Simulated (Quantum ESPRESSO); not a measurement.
# Band extrema and thermoelectric coefficients of AgCl (Chlorargyrite)

Aim: where do the bands of AgCl (Chlorargyrite) have their extrema, how heavy are electrons and holes, and what Seebeck coefficient follows?

Main program and level: Quantum ESPRESSO 7.5; DFT LDA, scalar-relativistic, plane waves, PseudoDojo norm-conserving pseudopotentials.

The database entry behind the starting cell differs from later determinations by our own check (an axis about 1.4 % short against later determinations), so it need not match the best structure at ambient conditions.

### 1. The structure

It takes space group Fm-3m (No. 225, cubic). The conventional cell has a = 5.470 Å, b = 5.470 Å, c = 5.470 Å, α = 90.00°, β = 90.00°, γ = 90.00°. Nearest to Ag lie 6 Cl at 2.73 Å. Nearest to Cl lie 6 Ag at 2.73 Å. Farther neighbours and most contacts between anions are not listed.

### 2. A first look on a coarse mesh

A cheap first run: it tells metal from semiconductor and sets the mesh and the occupations of what follows.

Contents of probe.in:

```
&CONTROL
  calculation = 'scf'
  prefix      = 'x'
  outdir      = './tmp'
  pseudo_dir  = './pseudo'
  tprnfor     = .true.
  tstress     = .true.
  verbosity   = 'high'
/
&SYSTEM
  ibrav       = 0
  nat         = 2
  ntyp        = 2
  ecutwfc     = 86.0
  occupations = 'smearing'
  smearing    = 'gaussian'
  degauss     = 0.01
/
&ELECTRONS
  conv_thr         = 1.0d-07
  mixing_beta      = 0.7
  electron_maxstep = 100
/
ATOMIC_SPECIES
 Ag    107.8682  Ag.upf
 Cl     35.4500  Cl.upf
CELL_PARAMETERS angstrom
     0.000000000    2.735000000    2.735000000
     2.735000000    0.000000000    2.735000000
     2.735000000    2.735000000    0.000000000
ATOMIC_POSITIONS crystal
 Ag     0.000000000   0.000000000   0.000000000
 Cl     0.500000000   0.500000000   0.500000000
K_POINTS automatic
 6 6 6 0 0 0
```

Command:

```
OMP_NUM_THREADS=1 mpirun -n 8 pw.x -nk 8 -in probe.in > probe.out
```

The program printed:

```text
Program PWSCF v.7.5

     This program is part of the open-source Quantum ESPRESSO suite
     for quantum simulation of materials; please cite
         "P. Giannozzi et al., J. Phys.:Condens. Matter 21 395502 (2009);
         "P. Giannozzi et al., J. Phys.:Condens. Matter 29 465901 (2017);
         "P. Giannozzi et al., J. Chem. Phys. 152 154105 (2020);
     in publications or presentations arising from this work. More details at

     Message from routine setup:
     using ibrav=0 with symmetry is DISCOURAGED, use correct ibrav instead

     G-vector sticks info
     --------------------
     sticks:   dense  smooth     PW     G-vecs:    dense   smooth      PW
     Sum        1273    1273    367                29795    29795    4693

     Using Slab Decomposition

     bravais-lattice index     =            0
     lattice parameter (alat)  =       7.3092  a.u.
     unit-cell volume          =     276.1205 (a.u.)^3
     number of atoms/cell      =            2
     number of atomic types    =            2
     number of electrons       =        26.00
     number of Kohn-Sham states=           17
     kinetic-energy cutoff     =      86.0000  Ry
     charge density cutoff     =     344.0000  Ry
     scf convergence threshold =      1.0E-07
     mixing beta               =       0.7000
     number of iterations used =            8  plain     mixing
     Exchange-correlation= SLA  PW   NOGX NOGC
                           (   1   4   0   0   0   0   0)

     celldm(1)=   7.309223  celldm(2)=   0.000000  celldm(3)=   0.000000
     celldm(4)=   0.000000  celldm(5)=   0.000000  celldm(6)=   0.000000

     crystal axes: (cart. coord. in units of alat)
               a(1) = (   0.000000   0.707107   0.707107 )
               a(2) = (   0.707107   0.000000   0.707107 )
               a(3) = (   0.707107   0.707107   0.000000 )

     reciprocal axes: (cart. coord. in units 2 pi/alat)
               b(1) = ( -0.707107  0.707107  0.707107 )
               b(2) = (  0.707107 -0.707107  0.707107 )
               b(3) = (  0.707107  0.707107 -0.707107 )

     PseudoPot. # 1 for Ag read from file:
     ./pseudo/Ag.upf
     Pseudo is Norm-conserving + core correction, Zval = 19.0
     Using radial grid of 1484 points,  6 beta functions with:
                l(1) =   0
                l(2) =   0
                l(3) =   1
                l(4) =   1
                l(5) =   2
                l(6) =   2

     PseudoPot. # 2 for Cl read from file:
     ./pseudo/Cl.upf
     Pseudo is Norm-conserving + core correction, Zval =  7.0
     Using radial grid of 1016 points,  6 beta functions with:
                l(1) =   0
                l(2) =   0
                l(3) =   1
                l(4) =   1
                l(5) =   2
                l(6) =   2

     atomic species   valence    mass     pseudopotential
     Ag               19.00   107.86820     Ag( 1.00)
     Cl                7.00    35.45000     Cl( 1.00)

     48 Sym. Ops., with inversion, found

                                    s                        frac. trans.

      isym =  1     identity

 cryst.   s( 1) = (     1          0          0      )
                  (     0          1          0      )
                  (     0          0          1      )

 cart.    s( 1) = (  1.0000000 -0.0000000  0.0000000 )
                  ( -0.0000000  1.0000000  0.0000000 )
                  ( -0.0000000  0.0000000  1.0000000 )

      isym =  2     180 deg rotation - cart. axis [0,0,1]

 cryst.   s( 2) = (     0          1         -1      )
                  (     1          0         -1      )
                  (     0          0         -1      )

 cart.    s( 2) = ( -1.0000000  0.0000000  0.0000000 )
                  (  0.0000000 -1.0000000  0.0000000 )
                  (  0.0000000 -0.0000000  1.0000000 )

      isym =  3     180 deg rotation - cart. axis [0,1,0]

 cryst.   s( 3) = (     0         -1          1      )
                  (     0         -1          0      )
                  (     1         -1          0      )

 cart.    s( 3) = ( -1.0000000 -0.0000000 -0.0000000 )
                  (  0.0000000  1.0000000 -0.0000000 )
                  (  0.0000000  0.0000000 -1.0000000 )

      isym =  4     180 deg rotation - cart. axis [1,0,0]

 cryst.   s( 4) = (    -1          0          0      )
                  (    -1          0          1      )
                  (    -1          1          0      )

 cart.    s( 4) = (  1.0000000  0.0000000 -0.0000000 )
                  ( -0.0000000 -1.0000000 -0.0000000 )
                  ( -0.0000000 -0.0000000 -1.0000000 )

      isym =  5     180 deg rotation - cart. axis [1,1,0]

 cryst.   s( 5) = (    -1          0          1      )
[...]
cart.    s( 5) = ( -0.0000000  1.0000000 -0.0000000 )
[...]
isym =  6     180 deg rotation - cart. axis [1,-1,0]

 cryst.   s( 6) = (     0         -1          0      )
[...]
cart.    s( 6) = (  0.0000000 -1.0000000 -0.0000000 )
[...]
isym =  7      90 deg rotation - cart. axis [0,0,-1]

 cryst.   s( 7) = (     0          1          0      )
[...]
cart.    s( 7) = (  0.0000000  1.0000000  0.0000000 )
[...]
isym =  8      90 deg rotation - cart. axis [0,0,1]

 cryst.   s( 8) = (     1          0         -1      )
[...]
cart.    s( 8) = ( -0.0000000 -1.0000000  0.0000000 )
[...]
isym =  9     180 deg rotation - cart. axis [1,0,1]

 cryst.   s( 9) = (    -1          1          0      )
[...]
cart.    s( 9) = (  0.0000000  0.0000000  1.0000000 )
[...]
isym = 10     180 deg rotation - cart. axis [-1,0,1]

 cryst.   s(10) = (     0          0         -1      )
[...]
cart.    s(10) = ( -0.0000000  0.0000000 -1.0000000 )
[...]
isym = 11      90 deg rotation - cart. axis [0,1,0]

 cryst.   s(11) = (     0          0          1      )
[...]
cart.    s(11) = ( -0.0000000 -0.0000000  1.0000000 )
[...]
isym = 12      90 deg rotation - cart. axis [0,-1,0]

 cryst.   s(12) = (     1         -1          0      )
[...]
cart.    s(12) = (  0.0000000 -0.0000000 -1.0000000 )
[...]
isym = 13     180 deg rotation - cart. axis [0,1,1]

 cryst.   s(13) = (     1          0          0      )
[...]
cart.    s(13) = ( -1.0000000  0.0000000 -0.0000000 )
[...]
1.0000   1.0000   1.0000   1.0000   1.0000   0.0000   0.0000   0.0000
     0.0000

          k = 0.2357 0.2357-0.2357 (  3723 PWs)   bands (ev):

   -81.2096 -44.8079 -44.8056 -44.8056  -6.4180   3.4083   4.3084   4.3084
     6.1713   6.1713   6.4734   8.1315   8.1315  12.0115  15.3908  16.6129
    16.6129

     occupation numbers
     1.0000   1.0000   1.0000   1.0000   1.0000   1.0000   1.0000   1.0000
     1.0000   1.0000   1.0000   1.0000   1.0000   0.0000   0.0000   0.0000
     0.0000

          k =-0.3536-0.3536 0.3536 (  3750 PWs)   bands (ev):

   -81.2096 -44.8088 -44.8057 -44.8057  -6.2766   2.8649   4.0729   4.0729
     6.2807   6.2807   6.6220   8.5562   8.5562  12.3975  15.0968  15.8518
    15.8518

     occupation numbers
     1.0000   1.0000   1.0000   1.0000   1.0000   1.0000   1.0000   1.0000
     1.0000   1.0000   1.0000   0.9998   0.9998   0.0000   0.0000   0.0000
     0.0000

          k = 0.2357 0.0000-0.0000 (  3703 PWs)   bands (ev):

[...]
18.4854

     occupation numbers
[...]
0.0000

          k = 0.3536 0.1179-0.1179 (  3715 PWs)   bands (ev):

[...]
17.7724

     occupation numbers
[...]
0.0000

          k =-0.2357-0.4714 0.4714 (  3718 PWs)   bands (ev):

[...]
16.7153

     occupation numbers
[...]
0.0000

          k =-0.1179-0.3536 0.3536 (  3724 PWs)   bands (ev):

[...]
16.4324

     occupation numbers
[...]
0.0000

          k = 0.0000-0.2357 0.2357 (  3719 PWs)   bands (ev):

[...]
occupation numbers
[...]
k = 0.4714 0.0000-0.0000 (  3711 PWs)   bands (ev):

[...]
occupation numbers
[...]
k =-0.1179-0.5893 0.5893 (  3727 PWs)   bands (ev):

[...]
occupation numbers
[...]
k =-0.0000-0.4714 0.4714 (  3717 PWs)   bands (ev):

[...]
occupation numbers
[...]
k =-0.7071 0.0000 0.0000 (  3692 PWs)   bands (ev):

[...]
20.0003

     occupation numbers
[...]
0.0000

          k =-0.2357-0.4714 0.7071 (  3730 PWs)   bands (ev):

[...]
17.5796

     occupation numbers
[...]
0.0000

          k =-0.1179-0.3536 0.5893 (  3718 PWs)   bands (ev):

   -81.2096 -44.8080 -44.8071 -44.8063  -6.2366   3.6012   4.1740   4.2465
     6.2020   6.2847   6.5218   7.0122   7.6461  12.9172  14.7079  16.3453
    17.0563

     occupation numbers
     1.0000   1.0000   1.0000   1.0000   1.0000   1.0000   1.0000   1.0000
     1.0000   1.0000   1.0000   1.0000   1.0000   0.0000   0.0000   0.0000
     0.0000

          k =-0.7071 0.2357 0.0000 (  3730 PWs)   bands (ev):

   -81.2096 -44.8081 -44.8071 -44.8066  -6.2341   4.0139   4.2284   4.5238
     6.1718   6.4138   6.4163   6.4415   7.0802  11.8764  16.0994  16.5470
    17.2845

     occupation numbers
     1.0000   1.0000   1.0000   1.0000   1.0000   1.0000   1.0000   1.0000
     1.0000   1.0000   1.0000   1.0000   1.0000   0.0000   0.0000   0.0000
     0.0000

     the Fermi energy is     8.8940 ev

!    total energy              =    -342.82354936 Ry
     estimated scf accuracy    <       0.00000008 Ry
     smearing contrib. (-TS)   =      -0.00000099 Ry
     internal energy E=F+TS    =    -342.82354837 Ry

     The total energy is F=E-TS. E is the sum of the following terms:
     one-electron contribution =    -176.67367171 Ry
     hartree contribution      =      98.73083657 Ry
     xc contribution           =     -54.98384006 Ry
     ewald contribution        =    -209.89687317 Ry

     convergence has been achieved in   6 iterations

     Forces acting on atoms (cartesian axes, Ry/au):

     atom    1 type  1   force =     0.00000000    0.00000000    0.00000000
     atom    2 type  2   force =    -0.00000000   -0.00000000    0.00000000
     The non-local contrib.  to forces
     atom    1 type  1   force =     0.00000000   -0.00000000   -0.00000000
     atom    2 type  2   force =     0.00000000    0.00000000   -0.00000000
     The ionic contribution  to forces
     atom    1 type  1   force =    -0.00000000   -0.00000000   -0.00000000
     atom    2 type  2   force =    -0.00000000    0.00000000   -0.00000000
     The local contribution  to forces
     atom    1 type  1   force =     0.00000000    0.00000000   -0.00000000
     atom    2 type  2   force =     0.00000000    0.00000000    0.00000000
     The core correction contribution to forces
     atom    1 type  1   force =     0.00000000    0.00000000   -0.00000000
     atom    2 type  2   force =     0.00000000   -0.00000000    0.00000000
     The Hubbard contrib.    to forces
     atom    1 type  1   force =     0.00000000    0.00000000    0.00000000
     atom    2 type  2   force =     0.00000000    0.00000000    0.00000000
     The SCF correction term to forces
     atom    1 type  1   force =    -0.00000000    0.00000000    0.00000000
     atom    2 type  2   force =    -0.00000000   -0.00000000   -0.00000000

     Total force =     0.000000     Total SCF correction =     0.000000

     Computing stress (Cartesian axis) and pressure

          total   stress  (Ry/bohr**3)                   (kbar)     P=      -36.92
  -0.00025097  -0.00000000  -0.00000000          -36.92       -0.00       -0.00
  -0.00000000  -0.00025097  -0.00000000           -0.00      -36.92       -0.00
  -0.00000000  -0.00000000  -0.00025097           -0.00       -0.00      -36.92

     kinetic stress (kbar)  41742.99      0.00     -0.00
                                0.00  41742.99      0.00
                               -0.00      0.00  41742.99

     local   stress (kbar) -17936.46     -0.00      0.00
                               -0.00 -17936.46     -0.00
                                0.00     -0.00 -17936.46

     nonloc. stress (kbar)   3349.39      0.00     -0.00
                                0.00   3349.39      0.00
                               -0.00      0.00   3349.39

     hartree stress (kbar)  17533.18     -0.00      0.00
                               -0.00  17533.18      0.00
                                0.00      0.00  17533.18

     exc-cor stress (kbar)   4455.16      0.00      0.00
                                0.00   4455.16      0.00
                                0.00      0.00   4455.16

     corecor stress (kbar) -11906.50     -0.00     -0.00
                               -0.00 -11906.50     -0.00
                               -0.00     -0.00 -11906.50

     ewald   stress (kbar) -37274.67      0.00      0.00
                                0.00 -37274.67      0.00
                                0.00      0.00 -37274.67

     hubbard stress (kbar)      0.00      0.00      0.00
                                0.00      0.00      0.00
                                0.00      0.00      0.00

     DFT-D   stress (kbar)      0.00      0.00      0.00
[...]
XDM     stress (kbar)      0.00      0.00      0.00
[...]
dft-nl  stress (kbar)      0.00      0.00      0.00
                                0.00      0.00      0.00
                                0.00      0.00      0.00

     TS-vdW  stress (kbar)      0.00      0.00      0.00
                                0.00      0.00      0.00
                                0.00      0.00      0.00

     MDB     stress (kbar)      0.00      0.00      0.00
                                0.00      0.00      0.00
                                0.00      0.00      0.00

     3D-RISM stress (kbar)      0.00      0.00      0.00
                                0.00      0.00      0.00
                                0.00      0.00      0.00

     Writing all to output data dir ./tmp/x.save/ :
     XML data file, charge density, pseudopotentials, collected wavefunctions

   JOB DONE.
```

It took 2.5 s on 8 MPI ranks of Arm Neoverse V2, shared host; peak memory 0.08 GiB.

This step gave:

```yaml
free_energy: -4664.3520 eV
energy_per_atom: -2332.1760 eV
volume_per_atom: 20.46 Å³
pressure: -3.692 GPa
gap_on_the_ground_state_mesh: 0.6125 eV
```

The cell starts stretched (-3.7 GPa), and the mesh shows a gap of 0.61 eV.

(Part 1 of 4 ends here.)

[Launcher and loader lines and one remark on files are left out of these logs.]

[Logs are printed without paths, hosts, clocks, repeated set-up lines and the standing remarks that a program may print on its own settings, such as how far it seeks lower states.]

[Hosts, paths, dates, database ids (printed as entryN), source tags and the programs' standing remarks are cut or masked in the printed files.]
